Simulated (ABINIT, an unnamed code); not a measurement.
# Quasiparticle gap of Ba2H6Ru (Fm-3m) in ABINIT, part 2 of 3

How does a plane-wave GW calculation on Ba2H6Ru (Fm-3m) run from the first input to the gap?

ABINIT 10.8.3; LDA and many-body steps on it, plane waves. Known limits of the many-body steps: not at the basis limit; no spin polarisation; d states lean on the start; no spin-orbit coupling; coarse k mesh.

So far. Step 2 (Ground state): The gap is indirect, with the least direct gap 0.23 eV higher.

### 3. Bands along the symmetry lines

Level of this step: DFT, LDA, plane waves, norm-conserving pseudopotentials (ABINIT).

Levels along a band path, at the cheap level, show where the edges lie and whether the meshes to come will hold them.

run.abi reads:

```
acell 3*1.0 Angstrom
rprim 
  -0.000000000000 4.033653720000 4.033653720000
  4.033653720000 0.000000000000 4.033653720000
  4.033653720000 4.033653720000 0.000000000000
ntypat 3
znucl 56 1 44
natom 9
typat 1 1 2 2 2 2 2 2 3
xred 
  0.750000000000 0.750000000000 0.750000000000
  0.250000000000 0.250000000000 0.250000000000
  0.785767060000 0.785767060000 0.214232940000
  0.214232940000 0.785767060000 0.214232940000
  0.785767060000 0.214232940000 0.214232940000
  0.214232940000 0.214232940000 0.785767060000
  0.785767060000 0.214232940000 0.785767060000
  0.214232940000 0.785767060000 0.785767060000
  0.000000000000 0.000000000000 0.000000000000
pp_dirpath "pseudos"
pseudos "Ba.upf, H.upf, Ru.upf"
ecut 40
iscf -2
irdden 1
kptopt 0
nkpt 26
kpt 
  0.00000000 0.00000000 0.00000000
  0.12500000 0.00000000 0.12500000
  0.25000000 0.00000000 0.25000000
  0.37500000 0.00000000 0.37500000
  0.50000000 0.00000000 0.50000000
  0.53125000 0.06250000 0.53125000
  0.56250000 0.12500000 0.56250000
  0.59375000 0.18750000 0.59375000
  0.62500000 0.25000000 0.62500000
  0.37500000 0.37500000 0.75000000
  0.28125000 0.28125000 0.56250000
  0.18750000 0.18750000 0.37500000
  0.09375000 0.09375000 0.18750000
  0.00000000 0.00000000 0.00000000
  0.12500000 0.12500000 0.12500000
  0.25000000 0.25000000 0.25000000
  0.37500000 0.37500000 0.37500000
  0.50000000 0.50000000 0.50000000
  0.50000000 0.43750000 0.56250000
  0.50000000 0.37500000 0.62500000
  0.50000000 0.31250000 0.68750000
  0.50000000 0.25000000 0.75000000
  0.50000000 0.18750000 0.68750000
  0.50000000 0.12500000 0.62500000
  0.50000000 0.06250000 0.56250000
  0.50000000 0.00000000 0.50000000
istwfk *1
nband 28
nbdbuf 2
tolwfr 1e-08
nstep 40
prtwf 0
prtvol 0
indata_prefix "in"
outdata_prefix "out"
tmpdata_prefix "tmp"
```

The run is started by

```sh
$ OMP_NUM_THREADS=1 mpirun -n 4 abinit run.abi > log
```

Numbers of over 12 decimals in the logs are rounded to 6 here.

Output:

```text
.Version 10.8.3 of ABINIT. v10.8.2 released Aug 2026.

 Symmetries : space group Fm -3 m (#225); Bravais cF (face-center cubic)
[... echo of the input left out ...]
== DATASET  1 ==================================================================
-   mpi_nproc: 4, omp_nthreads: 1 (-1 if OMP is not activated)

--- !DatasetInfo
iteration_state: {dtset: 1, }
dimensions: {natom: 9, nkpt: 26, mband: 28, nsppol: 1, nspinor: 1, nspden: 1, mpw: 10777, }
cutoff_energies: {ecut:  40.0, pawecutdg:  -1.0, }
electrons: {nelect:   4.20000000E+01, charge:   0.00000000E+00, occopt:   1.00000000E+00, tsmear:   1.00000000E-02, }

 Real(R)+Recip(G) space primitive vectors, cartesian coordinates (Bohr,Bohr^-1):
 R(1)=  0.0000000  7.6225008  7.6225008  G(1)= -0.0655953  0.0655953  0.0655953
 R(2)=  7.6225008  0.0000000  7.6225008  G(2)=  0.0655953 -0.0655953  0.0655953
 R(3)=  7.6225008  7.6225008  0.0000000  G(3)=  0.0655953  0.0655953 -0.0655953
 Unit cell volume ucvol=  8.8577299E+02 bohr^3
 Angles (23,13,12)=  6.00000000E+01  6.00000000E+01  6.00000000E+01 degrees

 getcut: wavevector=  0.0000  0.0000  0.0000  ngfft=  64  64  64
         ecut(hartree)=     40.000   => boxcut(ratio)=   2.08532

--- Pseudopotential description ------------------------------------------------
- Ba Generated using ONCVPSP code by D. R. Hamann
- 56.00000  10.00000  180309                  znucl, zion, pspdat
12 -1012 2 -1 1912                            pspcod,pspxc,lmax,lloc,mmax
     nproj     2     2     2
  pspatm : epsatm=   25.95172157
         --- l  ekb(1:nproj) -->
             0    6.668455    0.685657
             1    5.046948    0.410312
             2    2.551809    0.419281
 pspatm: atomic psp has been read  and splines computed

- H Generated using ONCVPSP code by D. R. Hamann
-  1.00000   1.00000  180309                  znucl, zion, pspdat
12 -1012 1 -1 1180                            pspcod,pspxc,lmax,lloc,mmax
     nproj     2     1     0
  pspatm : epsatm=    0.35439867
         --- l  ekb(1:nproj) -->
[...]
1   -0.275071
 pspatm: atomic psp has been read  and splines computed

- Ru Generated using ONCVPSP code by D. R. Hamann
- 44.00000  16.00000  180309                  znucl, zion, pspdat
12 -1012 2 -1 1548                            pspcod,pspxc,lmax,lloc,mmax
     nproj     2     2     2
  pspatm : epsatm=   20.30498890
         --- l  ekb(1:nproj) -->
[...]
pspatm: atomic psp has been read  and splines computed

--------------------------------------------------------------------------------

================================================================================
 prteigrs : about to open file out_EIG
 Non-SCF case, kpt    1 (  0.00000  0.00000  0.00000), residuals and eigenvalues=
  4.81E-09  1.11E-09  4.60E-09  9.78E-09  7.38E-09  6.24E-09  2.51E-09  4.79E-09
[...]
Non-SCF case, kpt   26 (  0.50000  0.00000  0.50000), residuals and eigenvalues=
[...]
-1.8557E-03  2.6333E-02  3.1608E-02  6.2250E-02  1.1622E-01  1.1622E-01
  1.4163E-01  1.5525E-01  1.5525E-01  2.2537E-01  2.4922E-01  2.8412E-01
[...]
--- !ResultsGS
iteration_state: {dtset: 1, }
comment   : Summary of ground state results
lattice_vectors:
- [ -0.0000000,   7.6225008,   7.6225008, ]
- [  7.6225008,   0.0000000,   7.6225008, ]
- [  7.6225008,   7.6225008,   0.0000000, ]
lattice_lengths: [  10.77984,   10.77984,   10.77984, ]
lattice_angles: [ 60.000,  60.000,  60.000, ] # degrees, (23, 13, 12)
lattice_volume:   8.8577299E+02
convergence: {deltae:  0.000E+00, res2:  0.000E+00, residm:  9.995E-09, diffor:  0.000E+00, }
etotal    :  -1.61107772E+02
entropy   :   0.00000000E+00
fermie    :   1.63774814E-01
cartesian_stress_tensor: null
pressure_GPa: null
xred      :
- [  7.5000E-01,   7.5000E-01,   7.5000E-01, Ba]
- [  2.5000E-01,   2.5000E-01,   2.5000E-01, Ba]
- [  7.8577E-01,   7.8577E-01,   2.1423E-01,  H]
- [  2.1423E-01,   7.8577E-01,   2.1423E-01,  H]
- [  7.8577E-01,   2.1423E-01,   2.1423E-01,  H]
- [  2.1423E-01,   2.1423E-01,   7.8577E-01,  H]
- [  7.8577E-01,   2.1423E-01,   7.8577E-01,  H]
- [  2.1423E-01,   7.8577E-01,   7.8577E-01,  H]
- [  0.0000E+00,   0.0000E+00,   0.0000E+00, Ru]
cartesian_forces: null
force_length_stats: {min: null, max: null, mean: null, }

 Integrated electronic density in atomic spheres:
 ------------------------------------------------
 Atom  Sphere_radius  Integrated_density
[...]
================================================================================

 ----iterations are completed or convergence reached----

 Mean square residual over all n,k,spin=   51.664E-10; max=  99.947E-10
 reduced coordinates (array xred) for    9 atoms
[...]
0.214232940000      0.785767060000      0.785767060000
       0.000000000000      0.000000000000      0.000000000000

 cartesian coordinates (angstrom) at end:
[...]
length scales=  1.889726125908  1.889726125908  1.889726125908 bohr
              =  1.000000000000  1.000000000000  1.000000000000 angstroms
 prteigrs : about to open file out_EIG
 Eigenvalues (hartree) for nkpt=  26  k points:
 kpt#   1, nband= 28, wtk=  1.00000, kpt=  0.0000  0.0000  0.0000 (reduced coord)
[...]
kpt#   2, nband= 28, wtk=  1.00000, kpt=  0.1250  0.0000  0.1250 (reduced coord)
[...]
kpt#   3, nband= 28, wtk=  1.00000, kpt=  0.2500  0.0000  0.2500 (reduced coord)
[...]
kpt#  25, nband= 28, wtk=  1.00000, kpt=  0.5000  0.0625  0.5625 (reduced coord)
[...]
0.30385    0.30824    0.35877    0.36174
 kpt#  26, nband= 28, wtk=  1.00000, kpt=  0.5000  0.0000  0.5000 (reduced coord)
[...]
-0.29016   -0.26529   -0.26529   -0.26260   -0.00186    0.02633    0.03161    0.06225
   0.11622    0.11622    0.14163    0.15525    0.15525    0.22537    0.24922    0.28412
   0.30609    0.30609    0.36129    0.36135

== END DATASET(S) ==============================================================
================================================================================

 -outvars: echo values of variables after computation  --------
            nband          28
             nkpt          26
          spgroup         225
 [... the other variables as echoed above ...]

 Calculation completed.
```

Hardware: 4 MPI ranks of Intel Xeon 6975P-C (Granite Rapids), shared host.

Numbers from this step:

* gap: 1.676 eV
* k of the valence top: 0, 0, 0
* k of the conduction bottom: 0.5, 0, 0.5
* least direct gap: 1.908 eV

The gap is 1.676 eV, as in the run before at this level.

Electronic bands along the path, in eV, zero at the top of the highest filled band:

| point | band 18 | band 19 | band 20 | band 21 | band 22 | band 23 | band 24 | band 25 |
| --- | --- | --- | --- | --- | --- | --- | --- | --- |
| Γ | -2.51 | 0.00 | 0.00 | 0.00 | 2.65 | 2.65 | 3.60 | 6.78 |
| halfway | -1.98 | -0.23 | -0.07 | -0.07 | 2.51 | 2.53 | 4.53 | 4.75 |
| X | -1.29 | -0.60 | -0.23 | -0.23 | 1.68 | 2.33 | 3.27 | 3.87 |
| halfway | -1.30 | -0.51 | -0.23 | -0.23 | 1.70 | 2.45 | 3.28 | 3.69 |
| U | -1.36 | -0.36 | -0.25 | -0.22 | 1.79 | 2.80 | 3.34 | 3.38 |
| jump to K | -1.36 | -0.36 | -0.25 | -0.22 | 1.79 | 2.80 | 3.34 | 3.38 |
| halfway | -1.99 | -0.22 | -0.10 | -0.08 | 2.61 | 2.93 | 3.79 | 4.91 |
| Γ | -2.51 | 0.00 | 0.00 | 0.00 | 2.65 | 2.65 | 3.60 | 6.78 |
| halfway | -2.14 | -0.14 | -0.07 | -0.07 | 2.80 | 2.80 | 4.32 | 4.61 |
| L | -1.71 | -0.40 | -0.17 | -0.17 | 3.13 | 3.13 | 3.33 | 4.00 |
| halfway | -1.54 | -0.35 | -0.21 | -0.19 | 2.15 | 3.14 | 3.41 | 3.56 |
| W | -1.36 | -0.30 | -0.30 | -0.21 | 1.75 | 3.04 | 3.04 | 3.57 |
| halfway | -1.33 | -0.45 | -0.25 | -0.22 | 1.71 | 2.56 | 3.26 | 3.69 |
| X | -1.29 | -0.60 | -0.23 | -0.23 | 1.68 | 2.33 | 3.27 | 3.87 |

### 4. Empty states on the mesh, 2×2×2 mesh, 256 bands

The sums over transitions need many empty states on a uniform mesh; this step solves for them.

run.abi reads:

```
acell 3*1.0 Angstrom
rprim 
  -0.000000000000 4.033653720000 4.033653720000
  4.033653720000 0.000000000000 4.033653720000
  4.033653720000 4.033653720000 0.000000000000
ntypat 3
znucl 56 1 44
natom 9
typat 1 1 2 2 2 2 2 2 3
xred 
  0.750000000000 0.750000000000 0.750000000000
  0.250000000000 0.250000000000 0.250000000000
  0.785767060000 0.785767060000 0.214232940000
  0.214232940000 0.785767060000 0.214232940000
  0.785767060000 0.214232940000 0.214232940000
  0.214232940000 0.214232940000 0.785767060000
  0.785767060000 0.214232940000 0.785767060000
  0.214232940000 0.785767060000 0.785767060000
  0.000000000000 0.000000000000 0.000000000000
pp_dirpath "pseudos"
pseudos "Ba.upf, H.upf, Ru.upf"
ecut 40
ngkpt 2 2 2
nshiftk 1
shiftk 0 0 0
kptopt 1
chksymbreak 0
iscf -2
irdden 1
istwfk *1
nband 256
nbdbuf 22
tolwfr 1e-09
nstep 60
prtvol 0
indata_prefix "in"
outdata_prefix "out"
tmpdata_prefix "tmp"
```

The run is started by

```sh
$ OMP_NUM_THREADS=1 mpirun -n 3 abinit run.abi > log
```

Output:

```text
.Version 10.8.3 of ABINIT. v10.8.2 released Aug 2026.

 Symmetries : space group Fm -3 m (#225); Bravais cF (face-center cubic)
[... echo of the input left out ...]
== DATASET  1 ==================================================================
-   mpi_nproc: 3, omp_nthreads: 1 (-1 if OMP is not activated)

--- !DatasetInfo
iteration_state: {dtset: 1, }
dimensions: {natom: 9, nkpt: 3, mband: 256, nsppol: 1, nspinor: 1, nspden: 1, mpw: 10777, }
cutoff_energies: {ecut:  40.0, pawecutdg:  -1.0, }
electrons: {nelect:   4.20000000E+01, charge:   0.00000000E+00, occopt:   1.00000000E+00, tsmear:   1.00000000E-02, }

 Real(R)+Recip(G) space primitive vectors, cartesian coordinates (Bohr,Bohr^-1):
 R(1)=  0.0000000  7.6225008  7.6225008  G(1)= -0.0655953  0.0655953  0.0655953
 R(2)=  7.6225008  0.0000000  7.6225008  G(2)=  0.0655953 -0.0655953  0.0655953
 R(3)=  7.6225008  7.6225008  0.0000000  G(3)=  0.0655953  0.0655953 -0.0655953
 Unit cell volume ucvol=  8.8577299E+02 bohr^3
 Angles (23,13,12)=  6.00000000E+01  6.00000000E+01  6.00000000E+01 degrees

 getcut: wavevector=  0.0000  0.0000  0.0000  ngfft=  64  64  64
         ecut(hartree)=     40.000   => boxcut(ratio)=   2.08532

--- Pseudopotential description ------------------------------------------------
- Ba Generated using ONCVPSP code by D. R. Hamann
- 56.00000  10.00000  180309                  znucl, zion, pspdat
12 -1012 2 -1 1912                            pspcod,pspxc,lmax,lloc,mmax
     nproj     2     2     2
  pspatm : epsatm=   25.95172157
         --- l  ekb(1:nproj) -->
             0    6.668455    0.685657
             1    5.046948    0.410312
             2    2.551809    0.419281
 pspatm: atomic psp has been read  and splines computed

- H Generated using ONCVPSP code by D. R. Hamann
-  1.00000   1.00000  180309                  znucl, zion, pspdat
12 -1012 1 -1 1180                            pspcod,pspxc,lmax,lloc,mmax
     nproj     2     1     0
  pspatm : epsatm=    0.35439867
         --- l  ekb(1:nproj) -->
[...]
1   -0.275071
 pspatm: atomic psp has been read  and splines computed

- Ru Generated using ONCVPSP code by D. R. Hamann
- 44.00000  16.00000  180309                  znucl, zion, pspdat
12 -1012 2 -1 1548                            pspcod,pspxc,lmax,lloc,mmax
     nproj     2     2     2
  pspatm : epsatm=   20.30498890
         --- l  ekb(1:nproj) -->
[...]
pspatm: atomic psp has been read  and splines computed

--------------------------------------------------------------------------------

================================================================================
 prteigrs : about to open file out_EIG
 Non-SCF case, kpt    1 (  0.00000  0.00000  0.00000), residuals and eigenvalues=
  2.98E-10  2.11E-10  2.44E-10  6.90E-10  2.87E-10  2.25E-10  8.82E-11  1.27E-10
[...]
3.86E-10  7.37E-10  6.35E-11  7.85E-11  1.04E-10  7.37E-11  9.25E-10  4.24E-10
[...]
-2.4342E+00 -1.3354E+00 -1.3354E+00 -1.3354E+00 -8.2342E-01 -8.1789E-01
 -2.8551E-01 -2.8551E-01 -2.8551E-01 -2.6752E-01 -2.6752E-01 -2.6752E-01
 -4.0104E-02  2.1432E-02  2.1432E-02  7.1707E-02  7.1707E-02  7.1707E-02
[...]
2.8878E+00  2.8878E+00  2.8878E+00  2.9030E+00  2.9030E+00  2.9033E+00
  2.9047E+00  2.9047E+00  2.9049E+00  2.9208E+00  2.9210E+00  2.9212E+00
  2.9264E+00  2.9304E+00  2.9345E+00  2.9388E+00
 prteigrs : prtvol=0 or 1, do not print more k-points.

--- !ResultsGS
iteration_state: {dtset: 1, }
comment   : Summary of ground state results
lattice_vectors:
- [ -0.0000000,   7.6225008,   7.6225008, ]
- [  7.6225008,   0.0000000,   7.6225008, ]
- [  7.6225008,   7.6225008,   0.0000000, ]
lattice_lengths: [  10.77984,   10.77984,   10.77984, ]
lattice_angles: [ 60.000,  60.000,  60.000, ] # degrees, (23, 13, 12)
lattice_volume:   8.8577299E+02
convergence: {deltae:  0.000E+00, res2:  0.000E+00, residm:  9.841E-10, diffor:  0.000E+00, }
etotal    :  -1.61107772E+02
entropy   :   0.00000000E+00
fermie    :   1.63774814E-01
cartesian_stress_tensor: null
pressure_GPa: null
xred      :
- [  7.5000E-01,   7.5000E-01,   7.5000E-01, Ba]
- [  2.5000E-01,   2.5000E-01,   2.5000E-01, Ba]
- [  7.8577E-01,   7.8577E-01,   2.1423E-01,  H]
- [  2.1423E-01,   7.8577E-01,   2.1423E-01,  H]
- [  7.8577E-01,   2.1423E-01,   2.1423E-01,  H]
- [  2.1423E-01,   2.1423E-01,   7.8577E-01,  H]
- [  7.8577E-01,   2.1423E-01,   7.8577E-01,  H]
- [  2.1423E-01,   7.8577E-01,   7.8577E-01,  H]
- [  0.0000E+00,   0.0000E+00,   0.0000E+00, Ru]
cartesian_forces: null
force_length_stats: {min: null, max: null, mean: null, }

 Integrated electronic density in atomic spheres:
 ------------------------------------------------
 Atom  Sphere_radius  Integrated_density
[...]
================================================================================

 ----iterations are completed or convergence reached----

 Mean square residual over all n,k,spin=   40.827E-11; max=  98.409E-11
 reduced coordinates (array xred) for    9 atoms
[...]
0.214232940000      0.785767060000      0.785767060000
       0.000000000000      0.000000000000      0.000000000000

 cartesian coordinates (angstrom) at end:
    1      6.050481     6.050481     6.050481
    2      2.016827     2.016827     2.016827
[...]
8      6.339024     4.033654     4.033654
    9      0.000000     0.000000     0.000000
 length scales=  1.889726125908  1.889726125908  1.889726125908 bohr
              =  1.000000000000  1.000000000000  1.000000000000 angstroms
 prteigrs : about to open file out_EIG
 Eigenvalues (hartree) for nkpt=   3  k points:
 kpt#   1, nband=256, wtk=  0.12500, kpt=  0.0000  0.0000  0.0000 (reduced coord)
[...]
2.88775    2.88776    2.88777    2.90301    2.90303    2.90325    2.90466    2.90473
   2.90485    2.92077    2.92101    2.92125    2.92636    2.93044    2.93448    2.93884
 prteigrs : prtvol=0 or 1, do not print more k-points.

== END DATASET(S) ==============================================================
================================================================================

 -outvars: echo values of variables after computation  --------
            nband         256
             nkpt           3
          spgroup         225
 [... the other variables as echoed above ...]

 Calculation completed.
```

Numbers from this step:

```yaml
gap: 1.676 eV
k_of_the_valence_top: 0, 0, 0
k_of_the_conduction_bottom: 0.5, 0.5, 0
least_direct_gap: 1.908 eV
k_points_computed: 3
lowest_point_of_the_top_converged_band_above_the_valence_top: 71.2802 eV
```

On this mesh the gap is 1.676 eV.

### 5. Screening, 2×2×2 mesh, 234 bands, screening to 176.9 eV

The RPA dielectric matrix is built and inverted for each q.

This step: RPA screening on LDA, plane waves, norm-conserving pseudopotentials.

Edit run.abi of step 4 so:

```diff
@@ -27,10 +27,11 @@
 chksymbreak 0
-iscf -2
-irdden 1
 istwfk *1
-nband 256
-nbdbuf 22
-tolwfr 1e-09
-nstep 60
-prtvol 0
+occopt 1
+irdwfk 1
+optdriver 3
+nband 234
+ecuteps 6.5
+inclvkb 2
+awtr 1
+symchi 1
 indata_prefix "in"
```

The run is started by

```sh
$ OMP_NUM_THREADS=1 mpirun -n 4 abinit run.abi > log
```

Output:

```text
.Version 10.8.3 of ABINIT. v10.8.2 released Aug 2026.

 Symmetries : space group Fm -3 m (#225); Bravais cF (face-center cubic)
[... echo of the input left out ...]
== DATASET  1 ==================================================================
-   mpi_nproc: 4, omp_nthreads: 1 (-1 if OMP is not activated)

--- !DatasetInfo
iteration_state: {dtset: 1, }
dimensions: {natom: 9, nkpt: 3, mband: 234, nsppol: 1, nspinor: 1, nspden: 1, mpw: 10777, }
cutoff_energies: {ecut:  40.0, pawecutdg:  -1.0, }
electrons: {nelect:   4.20000000E+01, charge:   0.00000000E+00, occopt:   1.00000000E+00, tsmear:   1.00000000E-02, }

 SCREENING: Calculation of the susceptibility and dielectric matrices

 Based on a program developped by R.W. Godby, V. Olevano, G. Onida, and L. Reining.
 Incorporated in ABINIT by V. Olevano, G.-M. Rignanese, and M. Torrent.
.Using double precision arithmetic ; gwpc =  8

[... cell and pseudopotentials left out ...]
--------------------------------------------------------------------------------

 ==== K-mesh for the wavefunctions ====
 Number of points in the irreducible wedge :     3
[... list of points left out ...]
 Together with 48 symmetry operations and time-reversal symmetry
 yields     8 points in the full Brillouin Zone.

 ==== Q-mesh for the screening function ====
 Number of points in the irreducible wedge :     3
[... list of points left out ...]
 Together with 48 symmetry operations and time-reversal symmetry
 yields     8 points in the full Brillouin Zone.

 setmesh: FFT mesh size selected  =    45x   45x   45
          total number of points  =        91125

 vcoul_init : cutoff-mode = AUXILIARY_FUNCTION
 q-points for optical limit:   1
     1)      0.000010    0.000020    0.000030

- screening: taking advantage of time-reversal symmetry
- Maximum band index for partially occupied states nbvw = 21
- Remaining bands to be divided among processors   nbcw = 213
- Number of bands treated by each node ~53

 Number of electrons calculated from density =   42.0000; Expected =   42.0000
 average of density, n =  0.047416
 r_s =    1.7139
 omega_plasma =   21.0048 [eV]

 calculating chi0 at frequencies [eV] :
  1    0.000000E+00    0.000000E+00
  2    0.000000E+00    2.100482E+01

--------------------------------------------------------------------------------
  q-point number  1        q = ( 0.000000, 0.000000, 0.000000) [r.l.u.]
--------------------------------------------------------------------------------
[... chi0 elements left out ...]
 For q-point:  0.000010 0.000020 0.000030
  dielectric constant =   4.6596
  dielectric constant without local fields =   5.7245

  Average fulfillment of the sum rule on Im[epsilon] for q-point    1 :     83.82  [%]
[... wings left out ...]
  q-point number  2        q = ( 0.500000, 0.000000, 0.000000) [r.l.u.]
--------------------------------------------------------------------------------
[... chi0 elements left out ...]
  Average fulfillment of the sum rule on Im[epsilon] for q-point    2 :     88.06  [%]

 [... 1 further q-points ...]
```

Numbers from this step:

- ε∞ with local fields, on this mesh, along the program's q direction: 4.660
- the same without local fields: 5.724
- plasma frequency: 21.00 eV
- plane waves in the screening matrix: 725

Local fields lower ε∞ by 19 %. On a Γ-centred mesh this coarse the value itself is usually too large, while a short band sum pulls it down.

(Part 2 of 3 ends here.)

[Paths, hosts, dates, memory and timing lines, banners, echoed tables and standing remarks are left out of the program output.]

[Logs are printed without paths, hosts, clocks, repeated set-up lines and the standing remarks that a program may print on its own settings, such as how far it seeks lower states.]

[Runs of the session that timed out or met a known fault of the program may be left out.]

[Hosts, paths, dates, database ids (printed as entryN), source tags and the programs' standing remarks are cut or masked in the printed files.]

[G0W0 gaps are taken among the corrected bands and points alone; a level outside them can change the order at an edge.]

[Where the unnamed code stands beside ABINIT at settings called matched, ABINIT's density can come from a denser mesh and the files from another edition; pairs whose starting gaps differed by over 0.03 eV were left out, so agreement reads better than it is.]
